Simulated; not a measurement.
# Decaying states in the gap of LiHF2

How good a tunnel barrier is LiHF2, and along which direction does it leak most?

Calculated with an electronic-structure code; PBE DFT, plane waves, PAW files, in the first sound run; inputs show where later runs differ.

Report form: the programs' logs are mostly left out.

## (1) The starting structure

It takes space group C2/m (No. 12, monoclinic). The conventional cell has a = 5.095 Å, b = 3.070 Å, c = 4.903 Å, α = 90.00°, β = 121.02°, γ = 90.00°. Nearest to Li lie 6 F at 2.00 to 2.04 Å. H has 2 F at 1.14 Å nearest. F has 1 H at 1.14 Å and 3 Li at 2.00 to 2.04 Å nearest. Farther neighbours and most contacts between anions are not listed.

## (2) Band edges

The energy window and the wavevectors of the next steps follow from the band edges, so these are searched first, off the mesh as well.

input.yaml

```yaml
crystal:
  lattice:
    - [2.547496, -1.534899, 0.0]
    - [2.547496, 1.534899, 0.0]
    - [-2.526944, 0.0, 4.20152]
  atoms:
    - { symbol: Li, position: [0.0, 0.0, 0.0] }
    - { symbol: H, position: [0.0, 0.0, 0.5] }
    - { symbol: F, position: [0.209803, 0.209803, 0.750702] }
    - { symbol: F, position: [0.790197, 0.790197, 0.249298] }
kpoints:
  mp_grid: { grid: [9, 9, 5] }
  band_path: { path: [VBM, CBM], npoints: 30 }
scf:
  occupations: { method: fixed }
hamiltonian:
  xc: pbe
output:
  eigenvalues: true
```

On the command line:

```bash
$ dft run input.yaml --threads 2 --pin off --max-ram 4096MiB --backend cpu --events-out ev --progress --plain --runs-dir out
```

Wall time 7.8 s (2 threads of Arm Neoverse N1, shared host); peak memory 0.29 GiB.

This step gave:

```
free energy         : -1840.9383 eV
Fermi energy        : -0.9207 eV
gap on the k-mesh   : 8.533 eV
gap on path         : 8.530 eV, by band count; negative where bands overlap
direct gap on path  : 8.621 eV
edge places on path : 0, 0.8776 1/A along the path
```

Electronic bands along the path, in eV, zero at the Fermi level (highest filled level under fixed occupations); # counts the bands kept:

```csv
point,#3,#4,#5,#6
VBM,-0.71,-0.69,-0.23,0.00
halfway,-0.60,-0.49,-0.10,-0.07
CBM,-0.33,-0.24,-0.22,-0.09
```

The searched edges give 8.53 eV, against 8.53 eV on the mesh.

## (3) Decaying states in the gap, plane (010), k-mesh 14×14×14

This step: PBE DFT, plane waves, PAW files; complex bands by layer matching along the plane's normal.

The same crystal is laid in a cell whose first two vectors span the (010) plane (indices of the standard conventional cell, whose axes can be ordered otherwise than in the bulk input). At fixed energy and wavevector in the plane the solver finds all kz, real and complex. A few wavevectors are listed, (0, 0), (-0.3906, 0.3177) and (0.5, 0) in units of the plane's reciprocal vectors; the slowest state needn't be among them.

input.yaml

```yaml
crystal:
  lattice:
    - [4.9028783678, 0.0, 0.0]
    - [2.2769189826, 4.3661517137, 0.0]
    - [-1.3129796926, 2.1830758569, 1.534899]
  atoms:
    - { symbol: Li, position: [0.0, 0.0, 0.0] }
    - { symbol: H, position: [0.5, 0.0, 0.0] }
    - { symbol: F, position: [0.459101, 0.790197, 0.0] }
    - { symbol: F, position: [0.540899, 0.209803, 0.0] }
kpoints:
  mp_grid: { grid: [14, 14, 14] }
scf:
  occupations: { method: fixed }
hamiltonian:
  xc: pbe
output:
  eigenvalues: true
  transmission:
    leads: [[0, 0]]
    kpoints: [[0.0, 0.0], [-0.3906, 0.3177], [0.5, 0.0]]
    e_range: [-1.0, 9.53]
    de: 0.26
```

It took 56 s on 2 threads; peak memory 0.51 GiB; 1.7 min of CPU time.

Numbers from this step:

| Quantity | Value |
| --- | --- |
| free energy | -1840.9384 eV |
| Fermi energy | -0.9194 eV |
| gap on the k-mesh | 8.532 eV |
| level to which the leads are filled | 4.266 eV from the Fermi level |
| decay constant at the filling level, zone centre | 0.6593 Å⁻¹ |
| decay constant at the filling level, slowest listed point | 0.6593 Å⁻¹ |

K parallel (0, 0); values up to 1.5 1/Å, a degenerate pair printed once or twice; energies at which all values exceed this have no row. The Im kz of the slowest decaying states by energy, zero at the highest filled level on the SCF mesh:

```csv
energy (eV),decay 1 (Å⁻¹),decay 2 (Å⁻¹),decay 3 (Å⁻¹),decay 4 (Å⁻¹)
-1.00,0.343,0.909,1.19,1.25
-0.48,0.335,0.583,1.17,1.27
0.04,0.247,0.315,0.359,0.670
0.56,0.453,0.487,0.513,0.735
1.08,0.534,0.597,0.603,0.782
1.60,0.586,0.665,0.667,0.817
2.12,0.622,0.710,0.716,0.843
2.64,0.645,0.744,0.752,0.863
3.16,0.658,0.768,0.779,0.877
3.68,0.663,0.785,0.798,0.888
4.20,0.659,0.797,0.811,0.894
4.72,0.648,0.804,0.819,0.898
5.24,0.630,0.806,0.823,0.899
5.76,0.602,0.804,0.822,0.897
6.28,0.565,0.799,0.818,0.893
6.80,0.514,0.790,0.810,0.887
7.32,0.446,0.777,0.799,0.878
7.84,0.349,0.760,0.784,0.867
8.36,0.18,0.739,0.764,0.855
8.88,0.713,0.741,0.839,1.20
9.40,0.682,0.712,0.822,1.17
```

K parallel (-0.3906, 0.3177); values up to 1.5 1/Å, a degenerate pair printed once or twice; energies at which all values exceed this have no row. Im kz of the slowest decaying states against energy, zero at the highest filled level on the SCF mesh:

```csv
energy (eV),decay 1 (Å⁻¹),decay 2 (Å⁻¹),decay 3 (Å⁻¹),decay 4 (Å⁻¹)
-1.00,0.292,0.548,1.40,1.43
-0.22,0.349,0.394,0.539,1.19
0.04,0.142,0.443,0.572,0.707
0.56,0.463,0.555,0.855,0.975
1.34,0.619,0.650,0.820,0.956
1.86,0.674,0.690,0.838,0.945
2.64,0.723,0.731,0.866,0.955
3.42,0.747,0.754,0.889,0.966
4.20,0.755,0.766,0.903,0.972
4.98,0.750,0.768,0.910,0.974
5.76,0.734,0.761,0.909,0.971
6.54,0.707,0.744,0.900,0.963
7.06,0.681,0.728,0.890,0.956
7.84,0.628,0.695,0.869,0.940
8.62,0.552,0.648,0.838,0.921
9.40,0.435,0.582,0.796,0.896
```

K parallel (0.5, 0); values up to 1.5 1/Å, a degenerate pair printed once or twice; energies at which all values exceed this have no row. Im kz of the slowest decaying states against energy, zero at the highest filled level on the SCF mesh:

```csv
energy (eV),decay 1 (Å⁻¹),decay 2 (Å⁻¹),decay 3 (Å⁻¹),decay 4 (Å⁻¹)
-1.00,0.0832,0.204,0.520,0.956
-0.48,0.358,0.780,1.13,-
-0.22,0.448,0.576,0.843,-
0.04,0.276,0.688,0.795,0.951
0.30,0.411,0.797,0.820,1.09
0.56,0.496,0.806,0.910,1.17
1.08,0.605,0.830,1.03,1.28
1.60,0.675,0.851,1.10,1.35
1.86,0.702,0.860,1.13,1.37
2.38,0.744,0.874,1.17,1.41
2.64,0.761,0.880,1.19,1.43
3.16,0.788,0.889,1.22,1.41
3.68,0.808,0.894,1.24,1.39
3.94,0.815,0.895,1.25,1.38
4.46,0.827,0.895,1.28,1.36
4.72,0.831,0.893,1.29,1.34
5.24,0.835,0.888,1.32,1.50
5.76,0.836,0.880,1.31,1.47
6.02,0.834,0.875,1.31,1.46
6.54,0.828,0.862,1.30,1.44
6.80,0.823,0.855,1.30,1.43
7.32,0.808,0.840,1.27,1.42
7.84,0.784,0.824,1.23,1.42
8.10,0.768,0.815,1.21,1.42
8.62,0.729,0.797,1.16,1.41
8.88,0.704,0.787,1.14,1.41
9.40,0.640,0.764,1.10,1.40
```

At the listed wavevectors the last open channel is at -0.22 eV and the next at +8.62 eV on the grid. At +4.20 eV, the grid energy nearest the filling level (the middle of the gap on the SCF mesh), the slowest state at the listed wavevectors decays with κ = 0.659 Å⁻¹, its amplitude falling by e over 1.5 Å. Through 1 nm of this crystal that state's transmission falls by exp(−2 × 0.659 Å⁻¹ × 10 Å) = 1.9e-6.

## (4) Decay over the two-dimensional zone

The listed points could miss the slowest state, so one energy near mid-gap is solved on a mesh of 20×20.

input.yaml: that of step 3 with these lines changed.

```diff
@@ -18,6 +18,2 @@
   eigenvalues: true
-  transmission:
-    leads: [[0, 0]]
-    kpoints: [[0.0, 0.0], [-0.3906, 0.3177], [0.5, 0.0]]
-    e_range: [-1.0, 9.53]
-    de: 0.26
+  transmission: { leads: [[0, 0]], kmesh: [20, 20], e_range: [4.27, 4.28], de: 0.05 }
```

Elapsed: 2.8 min, on 2 threads; peak memory 0.51 GiB; 4.8 min of CPU time.

This step gave:

```yaml
least_decay_constant_on_the_mesh: 0.6582 Å⁻¹
```

Slowest decay constant (1/Å; 0 where a channel is open) over k1 and k2. At 4.2700 eV from the Fermi level.

Values, 12 rows by 16 columns, each cell a mean:
```
0.715 0.719 0.722 0.725 0.727 0.727 0.724 0.717 0.706 0.699 0.695 0.693 0.694 0.698 0.703 0.709
0.733 0.741 0.746 0.748 0.742 0.731 0.718 0.704 0.691 0.683 0.679 0.681 0.688 0.698 0.710 0.722
0.760 0.767 0.767 0.759 0.743 0.727 0.710 0.693 0.677 0.670 0.670 0.676 0.693 0.711 0.730 0.747
0.791 0.788 0.779 0.766 0.746 0.725 0.702 0.682 0.666 0.662 0.669 0.684 0.714 0.742 0.767 0.784
0.807 0.801 0.790 0.775 0.749 0.722 0.696 0.674 0.661 0.662 0.676 0.701 0.742 0.778 0.802 0.810
0.820 0.813 0.802 0.784 0.751 0.718 0.688 0.667 0.659 0.667 0.687 0.718 0.760 0.791 0.810 0.818
0.814 0.816 0.808 0.783 0.739 0.703 0.677 0.662 0.661 0.675 0.698 0.726 0.759 0.781 0.797 0.807
0.798 0.794 0.778 0.751 0.714 0.687 0.669 0.661 0.667 0.682 0.704 0.728 0.754 0.772 0.785 0.794
0.773 0.760 0.742 0.719 0.693 0.676 0.667 0.666 0.676 0.691 0.710 0.729 0.750 0.764 0.774 0.779
0.739 0.727 0.713 0.699 0.684 0.677 0.675 0.678 0.689 0.702 0.717 0.732 0.747 0.755 0.755 0.749
0.719 0.711 0.703 0.696 0.690 0.688 0.689 0.694 0.703 0.714 0.724 0.732 0.734 0.733 0.730 0.726
0.709 0.707 0.706 0.704 0.703 0.705 0.707 0.712 0.718 0.718 0.717 0.714 0.713 0.712 0.711 0.711
```
Columns: k1 (b1) from -0.5 to 0.45; rows upwards: k2 (b2) from -0.5 to 0.45.

The least value on the mesh is 0.658 Å⁻¹ at +4.27 eV. At that energy the listed points give about 0.658 Å⁻¹ by interpolation, so the mesh holds no clearly slower state.

## (5) Complex bands, plane (100), k-mesh 5×10×10

The same for the (100) plane, at (0, 0), (-0.3906, 0) and (0.5, 0), to see how the decay depends on direction.

input.yaml

```yaml
crystal:
  lattice:
    - [4.9028783678, 0.0, 0.0]
    - [0.0, 3.069798, 0.0]
    - [1.3129796926, 1.534899, 2.1830758569]
  atoms:
    - { symbol: Li, position: [0.0, 0.0, 0.0] }
    - { symbol: H, position: [0.5, 0.0, 0.0] }
    - { symbol: F, position: [0.249298, 0.790197, 0.419606] }
    - { symbol: F, position: [0.750702, 0.209803, 0.580394] }
kpoints:
  mp_grid: { grid: [5, 10, 10] }
scf:
  occupations: { method: fixed }
hamiltonian:
  xc: pbe
output:
  eigenvalues: true
  transmission:
    leads: [[0, 0]]
    kpoints: [[0.0, 0.0], [-0.3906, 0.0], [0.5, 0.0]]
    e_range: [-1.0, 9.53]
    de: 0.26
```

Wall time 21 s (2 threads); peak memory 0.35 GiB; 34 s of CPU time.

This step gave:

- free energy: -1840.9383 eV
- Fermi energy: -0.9229 eV
- gap on the k-mesh: 8.536 eV
- level to which the leads are filled: 4.268 eV from the Fermi level
- decay constant at the filling level, zone centre: 0.6056 Å⁻¹
- decay constant at the filling level, slowest listed point: 0.6056 Å⁻¹

K parallel (0, 0); values up to 1.5 1/Å, a degenerate pair printed once or twice; energies at which all values exceed this have no row. Table of Im kz of the slowest decaying states by energy, zero at the highest filled level on the SCF mesh:

```csv
energy (eV),decay 1 (Å⁻¹),decay 2 (Å⁻¹),decay 3 (Å⁻¹),decay 4 (Å⁻¹)
-1.00,1.30,1.49,-,-
-0.48,0.926,1.11,-,-
-0.22,0.0648,0.838,1.15,-
0.04,0.181,0.425,0.456,0.596
0.30,0.288,0.603,0.618,0.626
0.56,0.355,0.636,0.648,0.704
1.08,0.445,0.671,0.680,0.844
1.60,0.504,0.705,0.735,0.941
1.86,0.527,0.721,0.759,0.979
2.38,0.562,0.748,0.802,1.04
2.64,0.575,0.760,0.820,1.07
3.16,0.593,0.781,0.853,1.11
3.68,0.603,0.798,0.880,1.15
3.94,0.605,0.805,0.893,1.16
4.46,0.604,0.816,0.915,1.19
4.72,0.600,0.821,0.925,1.18
5.24,0.587,0.828,0.944,1.16
5.76,0.565,0.833,0.963,1.13
6.02,0.550,0.834,0.975,1.11
6.54,0.513,0.835,1.03,1.25
6.80,0.489,0.834,1.02,1.25
7.32,0.428,0.831,1.00,1.26
7.84,0.338,0.826,0.983,1.27
8.10,0.273,0.822,0.972,1.27
8.62,0.813,0.946,1.24,1.27
8.88,0.807,0.932,1.23,1.27
9.40,0.794,0.901,1.19,1.27
```

K parallel (-0.3906, 0); values up to 1.5 1/Å, a degenerate pair printed once or twice; energies at which all values exceed this have no row. The Im kz of the slowest decaying states by energy, zero at the highest filled level on the SCF mesh:

```csv
energy (eV),decay 1 (Å⁻¹),decay 2 (Å⁻¹),decay 3 (Å⁻¹),decay 4 (Å⁻¹)
-1.00,0.0623,0.208,0.386,0.618
-0.48,0.0200,0.182,0.203,-
-0.22,0.207,0.314,0.378,-
0.04,0.261,0.281,0.311,0.348
0.30,0.379,0.441,0.500,0.525
0.56,0.445,0.500,0.594,0.617
1.08,0.536,0.583,0.697,0.774
1.60,0.599,0.641,0.773,0.882
1.86,0.625,0.664,0.804,0.925
2.38,0.666,0.703,0.855,0.997
2.64,0.683,0.719,0.875,1.03
3.16,0.711,0.746,0.902,1.08
3.68,0.732,0.767,0.908,1.14
3.94,0.740,0.776,0.905,1.16
4.46,0.753,0.791,0.895,1.20
4.72,0.758,0.797,0.888,1.21
5.24,0.763,0.806,0.870,1.23
5.76,0.764,0.811,0.847,1.23
6.02,0.761,0.813,0.833,1.23
6.54,0.753,0.801,0.814,1.23
6.80,0.746,0.783,0.814,1.23
7.32,0.725,0.740,0.810,1.22
7.84,0.688,0.694,0.804,1.21
8.10,0.657,0.674,0.800,1.21
8.62,0.578,0.625,0.789,1.17
8.88,0.519,0.600,0.782,1.14
9.40,0.234,0.622,0.765,1.09
```

K parallel (0.5, 0); values up to 1.5 1/Å, a degenerate pair printed once or twice; energies at which all values exceed this have no row. Table of Im kz of the slowest decaying states by energy, zero at the highest filled level on the SCF mesh:

```csv
energy (eV),decay 1 (Å⁻¹),decay 2 (Å⁻¹),decay 3 (Å⁻¹),decay 4 (Å⁻¹)
-1.00,0.181,0.319,0.409,-
-0.48,0.0728,0.207,-,-
0.04,0.289,0.318,0.375,-
0.56,0.471,0.597,0.745,-
1.08,0.559,0.725,0.930,-
1.60,0.621,0.815,1.05,-
2.12,0.667,0.885,1.14,-
2.64,0.703,0.941,1.21,-
3.16,0.731,0.947,1.03,1.26
3.68,0.753,0.917,1.15,1.31
4.20,0.770,0.901,1.26,1.35
4.72,0.783,0.884,1.38,1.45
5.24,0.792,0.863,1.40,1.44
5.76,0.797,0.838,1.40,1.42
6.28,0.798,0.807,1.36,1.44
6.80,0.770,0.796,1.32,1.44
7.32,0.725,0.789,1.28,1.44
7.84,0.669,0.779,1.23,1.43
8.36,0.598,0.763,1.19,1.37
8.88,0.500,0.741,1.14,1.32
9.40,0.337,0.712,1.09,1.28
```

At the listed wavevectors the last open channel is at -0.22 eV and the next at +8.62 eV on the grid. At +4.20 eV, the grid energy nearest the filling level (the middle of the gap on the SCF mesh), the slowest state at the listed wavevectors decays with κ = 0.606 Å⁻¹, its amplitude falling by e over 1.7 Å; the first such run, plane (010), gave 0.659 Å⁻¹.

## (6) Band edges at another level, cutoff 500 eV

This step: r2SCAN DFT, plane waves, PAW files.

The edges again with r2SCAN, at the same atoms. Against that run the cutoff is 500 eV against 420.

input.yaml

```yaml
crystal:
  lattice:
    - [2.547496, -1.534899, 0.0]
    - [2.547496, 1.534899, 0.0]
    - [-2.526944, 0.0, 4.20152]
  atoms:
    - { symbol: Li, position: [0.0, 0.0, 0.0] }
    - { symbol: H, position: [0.0, 0.0, 0.5] }
    - { symbol: F, position: [0.209803, 0.209803, 0.750702] }
    - { symbol: F, position: [0.790197, 0.790197, 0.249298] }
kpoints:
  mp_grid: { grid: [9, 9, 5] }
  band_path: { path: [VBM, CBM], npoints: 30 }
scf:
  occupations: { method: fixed }
hamiltonian:
  xc: r2scan
output:
  eigenvalues: true
```

Run time: 17 s. Hardware: 2 threads; peak memory 0.38 GiB.

This step gave:

| Quantity | Value |
| --- | --- |
| free energy | -1844.5758 eV |
| Fermi energy | -1.591 eV |
| gap on the k-mesh | 9.368 eV |
| gap on path | 9.366 eV, by band count; negative where bands overlap |
| direct gap on path | 9.378 eV |
| edge places on path | 0, 0.8725 1/A along the path |

The electronic bands at the labelled points (eV, zero at the Fermi level (highest filled level under fixed occupations); # counts the bands kept):

```csv
point,#3,#4,#5,#6
VBM,-0.71,-0.66,-0.22,0.00
halfway,-0.59,-0.50,-0.10,-0.07
CBM,-0.33,-0.24,-0.22,-0.01
```

The searched edges give 9.37 eV, against 9.37 eV on the mesh.

## (7) Complex bands at another level, cutoff 500 eV

This step: r2SCAN DFT, plane waves, PAW files; complex bands by layer matching along the plane's normal.

The complex bands at that level, over its own gap, at (0, 0) and (-0.3958, 0.3229).

input.yaml

```yaml
crystal:
  lattice:
    - [4.9028783678, 0.0, 0.0]
    - [2.2769189826, 4.3661517137, 0.0]
    - [-1.3129796926, 2.1830758569, 1.534899]
  atoms:
    - { symbol: Li, position: [0.0, 0.0, 0.0] }
    - { symbol: H, position: [0.5, 0.0, 0.0] }
    - { symbol: F, position: [0.459101, 0.790197, 0.0] }
    - { symbol: F, position: [0.540899, 0.209803, 0.0] }
kpoints:
  mp_grid: { grid: [14, 14, 14] }
scf:
  occupations: { method: fixed }
hamiltonian:
  xc: r2scan
output:
  eigenvalues: true
  transmission:
    leads: [[0, 0]]
    kpoints: [[0.0, 0.0], [-0.3958, 0.3229]]
    e_range: [-1.0, 10.37]
    de: 0.28
```

Run time: 85 s. Hardware: 2 threads; peak memory 0.67 GiB.

Numbers from this step:

```yaml
level_to_which_the_leads_are_filled: 4.684 eV from the Fermi level
decay_constant_at_the_filling_level_zone_centre: 0.6837 Å⁻¹
decay_constant_at_the_filling_level_slowest_listed_point: 0.6837 Å⁻¹
```

K parallel (0, 0); values up to 1.5 1/Å, a degenerate pair printed once or twice; energies at which all values exceed this have no row. The Im kz of the slowest decaying states by energy, zero at the highest filled level on the SCF mesh:

```csv
energy (eV),decay 1 (Å⁻¹),decay 2 (Å⁻¹),decay 3 (Å⁻¹),decay 4 (Å⁻¹)
-1.00,0.346,0.967,1.19,1.27
-0.44,0.330,0.593,1.20,1.30
0.12,0.316,0.348,0.409,0.686
0.68,0.481,0.524,0.547,0.752
1.24,0.561,0.627,0.634,0.800
1.80,0.613,0.694,0.695,0.834
2.36,0.648,0.738,0.743,0.860
2.92,0.670,0.770,0.777,0.880
3.48,0.683,0.793,0.803,0.893
4.04,0.687,0.810,0.821,0.903
4.60,0.684,0.821,0.833,0.909
5.16,0.673,0.827,0.841,0.912
5.72,0.654,0.828,0.844,0.912
6.28,0.627,0.826,0.842,0.909
6.84,0.589,0.820,0.838,0.904
7.40,0.540,0.810,0.829,0.897
7.96,0.473,0.796,0.817,0.887
8.52,0.380,0.778,0.801,0.875
9.08,0.229,0.756,0.781,0.860
9.64,0.730,0.756,0.844,1.22
10.20,0.698,0.726,0.824,1.18
```

[end of part 1 of 2]

[Logs are printed without paths, hosts, clocks, repeated set-up lines and the standing remarks that a program may print on its own settings, such as how far it seeks lower states.]

[Hosts, paths, dates, database ids (printed as entryN), source tags and the programs' standing remarks are cut or masked in the printed files.]
